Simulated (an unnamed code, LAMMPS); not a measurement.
# Amorphous 64SiO2-25Y2O3-11Al2O3 (mol %) (164 atoms): geometry optimisation

Wanted: the relaxed structure of amorphous 64SiO2-25Y2O3-11Al2O3 (mol %) (164 atoms) and its electronic structure.

Method: Kohn-Sham DFT, PBE, PAW (set soft_2), plane waves, in the unnamed code.

### Step 1. Set-up

The cell holds 164 atoms: 28 Si, 22 Y, 10 Al and 104 O. Its edges and angles: a = 13.250 Å, b = 13.250 Å, c = 13.250 Å, α = 90.0°, β = 90.0°, γ = 90.0°. 164 atoms (28 Si, 22 Er, 10 Al, 104 O) placed at random at 4.5 g/cm³, melted at 5000 K for 10 ps at fixed volume with the Morse and Coulomb pair potential with partial charges (Pedone, Malavasi, Menziani, Cormack and Segre, J. Phys. Chem. B 110, 11780 (2006)). Quenched from 5000 K to 300 K at 300 K/ps and fixed volume, held 10 ps at zero pressure, then minimised at fixed cell. Then Er was replaced by Y and the cell scaled by 1.01 (the potential has no terms for the new elements, so the cell is a start for a DFT relaxation).

What the set-up can't give: The quench rate of 300 K/ps far exceeds what a furnace or splat quench reaches, so expect more defects and frozen-in strain than in a real sample. The starting topology of bonds comes from the classical model. The Brillouin zone is sampled at Γ only, in a cell whose shortest periodic width is 13 Å.

### Step 2. Making the structure

A classical potential supplies the starting structure, since it reaches far longer times than DFT.

This step: classical MD, Morse and Coulomb pair potential with partial charges (Pedone, Malavasi, Menziani, Cormack and Segre, J. Phys. Chem. B 110, 11780 (2006)) (LAMMPS 22 Jul 2025 - Update 4).

Contents of in.lmp:

```
# melt-quench of Si28Er22Al10O104
units metal
atom_style charge
boundary p p p
region box block 0 13.3129 0 13.3129 0 13.3129
create_box 4 box
mass 1 28.0850   # Si
mass 2 167.2590   # Er
mass 3 26.9815   # Al
mass 4 15.9990   # O
create_atoms 1 random 28 422297 NULL overlap 1.5 maxtry 2000
create_atoms 2 random 22 422304 NULL overlap 1.5 maxtry 2000
create_atoms 3 random 10 422311 NULL overlap 1.5 maxtry 2000
create_atoms 4 random 104 422318 NULL overlap 1.5 maxtry 2000
pair_style hybrid/overlay pedone 5.5 coul/long 8.0
pair_coeff * * coul/long
pair_coeff 1 4 pedone 0.340554 2.006700 2.100000 1   # Si-O
pair_coeff 2 4 pedone 0.040448 2.294078 2.837722 3   # Er-O
pair_coeff 3 4 pedone 0.361581 1.900442 2.164818 0.9   # Al-O
pair_coeff 4 4 pedone 0.042395 1.379316 3.618701 22   # O-O
set type 1 charge 2.4
set type 2 charge 1.8
set type 3 charge 1.8
set type 4 charge -1.2
kspace_style pppm 1.0e-4
neigh_modify delay 0 every 1 check yes
thermo_style custom step time temp pe press density
thermo_modify norm yes
timestep 0.002
thermo 100
min_style cg
minimize 1e-4 1e-4 200 2000
reset_timestep 0
velocity all create 5000 422298 mom yes dist gaussian
# [... 14 lines left out ...]
thermo 1666
fix md all npt temp 300 300 0.2 iso 0 0 2
run 5000 post no
unfix md
thermo 100
min_style cg
minimize 0 1e-3 2000 20000
write_dump all custom glass.dump id type xs ys zs modify sort id
```

Started as:

```console
> lmp -in in.lmp -log none -nocite
```

The log of the run:

```text
LAMMPS (22 Jul 2025 - Update 4)
Created orthogonal box = (0 0 0) to (13.3129 13.3129 13.3129)
Created 28 atoms
Created 22 atoms
Created 10 atoms
Created 104 atoms
PPPM initialization ...
  G vector (1/distance) = 0.38455075
  grid = 15 15 15
  estimated relative force accuracy = 5.1709142e-05
   Step          Time           Temp          PotEng         Press         Density
         0   0              0             -3.7964293      609466.98      4.5039826
       100   0.2            0             -14.579017     -18439.179      4.5039826
Minimization stats:
  Stopping criterion = energy tolerance
  Energy initial, next-to-last, final =
     -3.79642929560186  -14.5775686236458  -14.5790173323211
  Force two-norm initial, final = 370.08972 3.5587607
  Iterations, force evaluations = 100 131
   Step          Time           Temp          PotEng         Press         Density
[... 12 lines left out ...]
[... 1 line left out ...]
   Step          Time           Temp          PotEng         Press         Density
[... 12 lines left out ...]
   Step          Time           Temp          PotEng         Press         Density
[... 3 lines left out ...]
     18326   36.652         294.2769      -14.70401      -2099.2338      4.7662302
     18833   37.666         245.57704     -14.706574     -13687.75       4.7065381
   Step          Time           Temp          PotEng         Press         Density
     18833   37.666         245.57704     -14.706574     -13687.747      4.7065381
     18851   37.702         245.57704     -14.743253     -7093.0708      4.7065381
Minimization stats:
  Stopping criterion = linesearch alpha is zero
  Energy initial, next-to-last, final =
     -14.7065742974555  -14.7432527365891  -14.7432527365891
  Force two-norm initial, final = 15.405111 0.63298353
  Iterations, force evaluations = 18 69
```

### Step 3. Single point at the start

A single point comes first, to see the forces before anything moves.

Contents of input.yaml:

```yaml
crystal:
  lattice:
    - [13.2503, 0.0, 0.0]
    - [0.0, 13.2503, 0.0]
    - [0.0, 0.0, 13.2503]
  atoms:
    - { symbol: Si, position: [0.31948, 0.81984, 0.60563] }
    - { symbol: Si, position: [0.75154, 0.00861, 0.31622] }
    - { symbol: Si, position: [0.1096, 0.83758, 0.10274] }
    - { symbol: Si, position: [0.94552, 0.76516, 0.70432] }
    - { symbol: Si, position: [0.83696, 0.22436, 0.56524] }
    - { symbol: Si, position: [0.88123, 0.46083, 0.79848] }
    - { symbol: Si, position: [0.54414, 0.84006, 0.64377] }
    - { symbol: Si, position: [0.83716, 0.37264, 0.99289] }
    - { symbol: Si, position: [0.42161, 0.46722, 0.93632] }
    - { symbol: Si, position: [0.50803, 0.52882, 0.58368] }
    - { symbol: Si, position: [0.0261, 0.97023, 0.60757] }
    - { symbol: Si, position: [0.14455, 0.06905, 0.11379] }
    - { symbol: Si, position: [0.30002, 0.99163, 0.2709] }
    - { symbol: Si, position: [0.044, 0.55571, 0.66468] }
    - { symbol: Si, position: [0.26745, 0.46262, 0.10775] }
    - { symbol: Si, position: [0.99902, 0.37694, 0.52152] }
    - { symbol: Si, position: [0.53365, 0.08152, 0.5925] }
    - { symbol: Si, position: [0.88228, 0.1366, 0.95938] }
    - { symbol: Si, position: [0.09159, 0.77951, 0.88518] }
    - { symbol: Si, position: [0.29826, 0.06883, 0.62628] }
    - { symbol: Si, position: [0.72625, 0.9972, 0.84503] }
    - { symbol: Si, position: [0.1983, 0.3422, 0.78759] }
    - { symbol: Si, position: [0.17026, 0.86401, 0.441] }
    - { symbol: Si, position: [0.37195, 0.50065, 0.32389] }
    - { symbol: Si, position: [0.49098, 0.00485, 0.37626] }
    - { symbol: Si, position: [0.81549, 0.39453, 0.21986] }
    - { symbol: Si, position: [0.51921, 0.19296, 0.12602] }
    - { symbol: Si, position: [0.03298, 0.72205, 0.30388] }
    - { symbol: "Y", position: [0.71856, 0.23872, 0.75688] }
    - { symbol: "Y", position: [0.7716, 0.93324, 0.57582] }
    - { symbol: "Y", position: [0.61999, 0.55814, 0.82564] }
    - { symbol: "Y", position: [0.54367, 0.74337, 0.40554] }
    [... 126 atom lines left out ...]
    - { symbol: O, position: [0.84081, 0.79783, 0.51419] }
    - { symbol: O, position: [0.40727, 0.55302, 0.85444] }
    - { symbol: O, position: [0.13008, 0.31943, 0.26236] }
    - { symbol: O, position: [0.9879, 0.52195, 0.7745] }
    - { symbol: O, position: [0.43664, 0.59598, 0.28594] }
    - { symbol: O, position: [0.56993, 0.27749, 0.05139] }
kpoints:
  mp_grid: { grid: [1, 1, 1] }
hamiltonian:
  xc: pbe
scf:
  occupations: { method: fermi_dirac, width: 0.025 }
output:
  forces: true
  stress: true
  populations: true
  dos:
    method: { smearing: { sigma: 0.1 } }
    de: 0.1
    projected: { site_lists: { Al: [Al], O: [O], Si: [Si], "Y": ["Y"] } }
  eigenvalues: true
```

Started as:

```console
> dft run input.yaml --threads 4 --pin off --max-ram 8192MiB --backend cpu --events-out ev --progress --plain --runs-dir out
```

The log of the run:

```text
Engine: dft, aarch64-unknown-linux-gnu
Pseudopotentials: kind: paw
Pseudopotential: Si, paw, valence charge 4, recommended cutoff 420 eV (normal), Si.paw
Pseudopotential: Y, paw, valence charge 11, recommended cutoff 420 eV (normal), Y.paw
Pseudopotential: Al, paw, valence charge 3, recommended cutoff 420 eV (normal), Al.paw
Pseudopotential: O, paw, valence charge 6, recommended cutoff 420 eV (normal), O.paw
[... 5 lines on functional and potentials left out ...]
Crystal: 164 atoms, lattice volume = 2326.361 Å³
Basis set: ecut = 420 eV, 45553 PW (Γ), exchange–correlation on 180×180×180 points (8 copies of the dense FFT grid, shifted against one another)
Bands: 668, of which v1, the nominal top of the filled ones, is band 504 counted from 1 (503 counted from 0)
Symmetry: 1 space group operations
Space group: P1 (ITA 1), of the structure as read, at distance tolerance 1.3e-4 Å
k-points: 1
[... 9 lines on functional and potentials left out ...]
Initial density: superposition of atomic densities (neutral atoms: chi_scale 0, normalization atom), corrected by the library's trained network
Initial wavefunctions: pseudopotential atomic-orbital guess
Functional: x = pbe(κ = 0.804, μ = 0.219515), c = pbe(β = 0.066725)
SCF iter   1: F=—  HF=-167088.290369 eV  |F-HF|=—  |Δ(HF+E_count)|=         —  Δρ=2.51e-3  dr2=1.78e-1  ethr=1.77e-3  ⟨swp⟩=6.0  Hψ=2756  notcnv=0  defer=36
preconditioner: auto → Resta (q_TF=auto, 2.373 Å⁻¹)  ε∞=3.5  [insulator: Δε(μ)=2.845 eV  Ē_g=15.251 eV  σ=0.025 eV  W_gap=1.00  n_scr=514 (ndim 8)  ℏωp=23.9 eV  f_vac=0.116  D(μ)=0.00/eV (n_scr^D=0)  ε∞_Penn≈3.5]
SCF iter   2: F=—  HF=-167088.285526 eV  |F-HF|=—  |Δ(HF+E_count)|=   4.84e-3  Δρ=1.36e-3  dr2=4.15e-2  ethr=1.77e-5  ⟨swp⟩=2.0  Hψ=1255  notcnv=0  defer=160
SCF iter   3: F=—  HF=-167088.290014 eV  |F-HF|=—  |Δ(HF+E_count)|=   4.49e-3  Δρ=6.12e-4  dr2=1.25e-2  ethr=4.11e-6  ⟨swp⟩=2.0  Hψ=844  notcnv=0  defer=160
SCF iter   4: F=—  HF=-167088.292709 eV  |F-HF|=—  |Δ(HF+E_count)|=   2.70e-3  Δρ=2.18e-4  dr2=1.25e-3  ethr=1.24e-6  ⟨swp⟩=3.0  Hψ=959  notcnv=0  defer=160
SCF iter   5: F=—  HF=-167088.293018 eV  |F-HF|=—  |Δ(HF+E_count)|=   3.09e-4  Δρ=1.55e-4  dr2=5.42e-4  ethr=1.24e-7  ⟨swp⟩=2.0  Hψ=989  notcnv=0  defer=160
SCF iter   6: F=—  HF=-167088.293066 eV  |F-HF|=—  |Δ(HF+E_count)|=   4.73e-5  Δρ=3.91e-5  dr2=4.41e-5  ethr=5.38e-8  ⟨swp⟩=2.0  Hψ=833  notcnv=0  defer=160
SCF iter   7: F=—  HF=-167088.293873 eV  |F-HF|=—  |Δ(HF+E_count)|=   8.08e-4  Δρ=2.43e-5  dr2=1.26e-5  ethr=4.38e-9  ⟨swp⟩=2.0  Hψ=1172  notcnv=0  defer=160
SCF iter   8: F=—  HF=-167088.293876 eV  |F-HF|=—  |Δ(HF+E_count)|=   3.20e-6  Δρ=9.41e-6  dr2=2.10e-6  ethr=1.25e-9  ⟨swp⟩=2.0  Hψ=923  notcnv=0  defer=160
SCF iter   9: F=—  HF=-167088.293878 eV  |F-HF|=—  |Δ(HF+E_count)|=   1.55e-6  Δρ=3.84e-6  dr2=3.68e-7  ethr=2.08e-10  ⟨swp⟩=2.0  Hψ=987  notcnv=0  defer=160
SCF iter  10: F=-167088.293878 eV  HF=-167088.293878 eV  |F-HF|=2.97e-9  |Δ(HF+E_count)|=   1.64e-7  Δρ=1.90e-6  dr2=7.97e-8  ethr=9.92e-12  ⟨swp⟩=13.0  Hψ=3837  notcnv=0
SCF 1 converged in 10 iterations: F = -167088.293878 eV  dr2 = 7.97e-8
  greatest PAW one-centre occupation: 0.994 electrons in one spin orbital (limit 2), on the Y atom at site 35 (counted from 0), in its partial waves of l = 0
SCF converged after 10 iterations
Free energy (F): -167088.293878 eV
Harris-Foulkes:  -167088.293878 eV  (|F-HF|=2.97e-9)
Internal energy: -167088.293878 eV  (E = F + TS)
E sigma→0 (E₀):  -167088.293878 eV
Fermi energy:    6.919818 eV
--- Per-component energies (eV) ---
  E_band       = -5245.685412
  E_kinetic    = 26671.784330
  E_local      = -66795.396126  (includes V_loc(G=0)·N_el)
  E_nonlocal   = 6854.780082
  E_hartree    = 24490.766918
  E_xc         = -13526.045020
  E_vxc        = -15894.678900  (∫ρ·V_xc dr)
  E_paw        = -97693.603061  (= ΣΔE_a)
  E_vpaw       = -5063.964467  (= ΣTr[D̂ρ^β])
  E_aug_tail   = 0.262295  (compensation charges beyond the density's cutoff)
  E_ewald      = -47090.843297
  E_smearing   = -0.000000  (= −TS)
  E_closure    = -0.000000  (closes the sum)
  Σ components = -167088.293878   (vs F -167088.293878, Δ=0.00e0)
--- Forces (eV/Å), atoms counted from 1 ---
  atom   1  Si    -0.05054361     2.38807529     0.27789031
  atom   2  Si     0.57580895     1.29993237     0.50885698
  atom   3  Si     1.75534177     1.39277684    -0.24801377
  atom   4  Si     0.72319002    -1.11616026     1.13609026
  atom   5  Si     0.45688502     0.60541624    -0.36824619
  atom   6  Si     0.16018067    -0.81860971    -0.25178320
  atom   7  Si    -1.02122700     0.88323901     0.10204100
  atom   8  Si    -0.67418324    -1.29662979    -1.35454371
  atom   9  Si    -0.51025245    -1.39526740     0.01641966
  atom  10  Si     0.96790435    -0.69961086    -0.70317791
  atom  11  Si     0.49832114    -0.07693362    -1.05910154
  atom  12  Si     0.20131297    -1.40083956     0.23592723
  atom  13  Si     0.21338668    -1.52930846    -0.51033319
  atom  14  Si    -1.27216473    -0.69655540     0.67115890
[...]
atom 163  O      1.09577480     1.53029438    -0.30460091
  atom 164  O      0.34527732     0.40175962     0.44016910
  max |Σ_I F_I| component: 1.64e-4 eV/Å
--- Stress (GPa, compression-positive) ---
        0.589880      -0.519287       0.780679
       -0.519288      -0.956778      -0.482563
        0.780677      -0.482561       1.501091
  P = ⅓ Tr σ = 0.3781 GPa (3.781 kbar)
--- Band table (eV) ---
  k-point 0: bands = ["-36.7498", "-36.7197", "-36.6877", "-36.5878", [... 652 levels ...], "13.6724", "13.6975", "13.7187", "13.7457", "13.7754", "13.8148", "13.8308", "13.8492", "13.8899", "13.9105", "13.9201", "13.9509"]
--- Löwdin populations: 164 sites ---
  site symbol       q [e]
     0     Si      2.2607
     1     Si      2.3177
     2     Si      2.2468
[...]
163      O      6.8541
  spilling = 0.008798 (of n_electrons = 1008.000000)
```

Elapsed: 72 s, on 4 threads of Arm Neoverse V2, shared host; peak memory 3.9 GiB.

Numbers from this run:

```
free energy                                      : -167088.2939 eV
free energy per atom                             : -1018.8311 eV/atom
SCF cycles                                       : 10
pressure                                         : 0.3781 GPa
r.m.s. force component                           : 0.75 eV/Å
longest force                                    : 2.728 eV/Å
Fermi energy                                     : 6.92 eV
gap (highest filled to lowest empty level) : 2.798 eV
spilling of the projection                       : 0.008798
```

The r.m.s. force component of 0.75 eV/Å and the pressure of 0.38 GPa set the starting point.

Neighbours are counted within 2.12 Å (O-Si), 3.12 Å (O-Y), 2.27 Å (O-Al).

Length of the force by element and coordination:

```
element  coordination  atoms  mean length of the force (eV/Å)  spread  least   most
     Al           all     10                            0.921   0.300  0.513   1.39
      O           all    104                             1.21   0.518  0.223   2.73
      O             2     35                             1.29   0.582  0.285   2.73
      O             3     64                             1.16   0.476  0.223   2.29
      O             4      5                             1.33   0.481  0.743   1.91
     Si           all     28                             1.40   0.484  0.387   2.40
      Y           all     22                            0.970   0.452  0.337   2.18
      Y             5      7                            0.782   0.285  0.389   1.29
      Y             6     11                             1.15   0.474  0.585   2.18
      Y             7      3                            0.893   0.442  0.337   1.42
      Y             8      1                            0.490       0  0.490  0.490
```

[end of part 1 of 3]

[Long decimals in the printed logs are rounded to 6 places.]

[Logs are printed without paths, hosts, clocks, repeated set-up lines and the standing remarks that a program may print on its own settings, such as how far it seeks lower states.]

[Hosts, paths, dates, database ids (printed as entryN), source tags and the programs' standing remarks are cut or masked in the printed files.]

[A walk said to have stopped at its limit may instead have ended on an SCF cycle that didn't converge.]
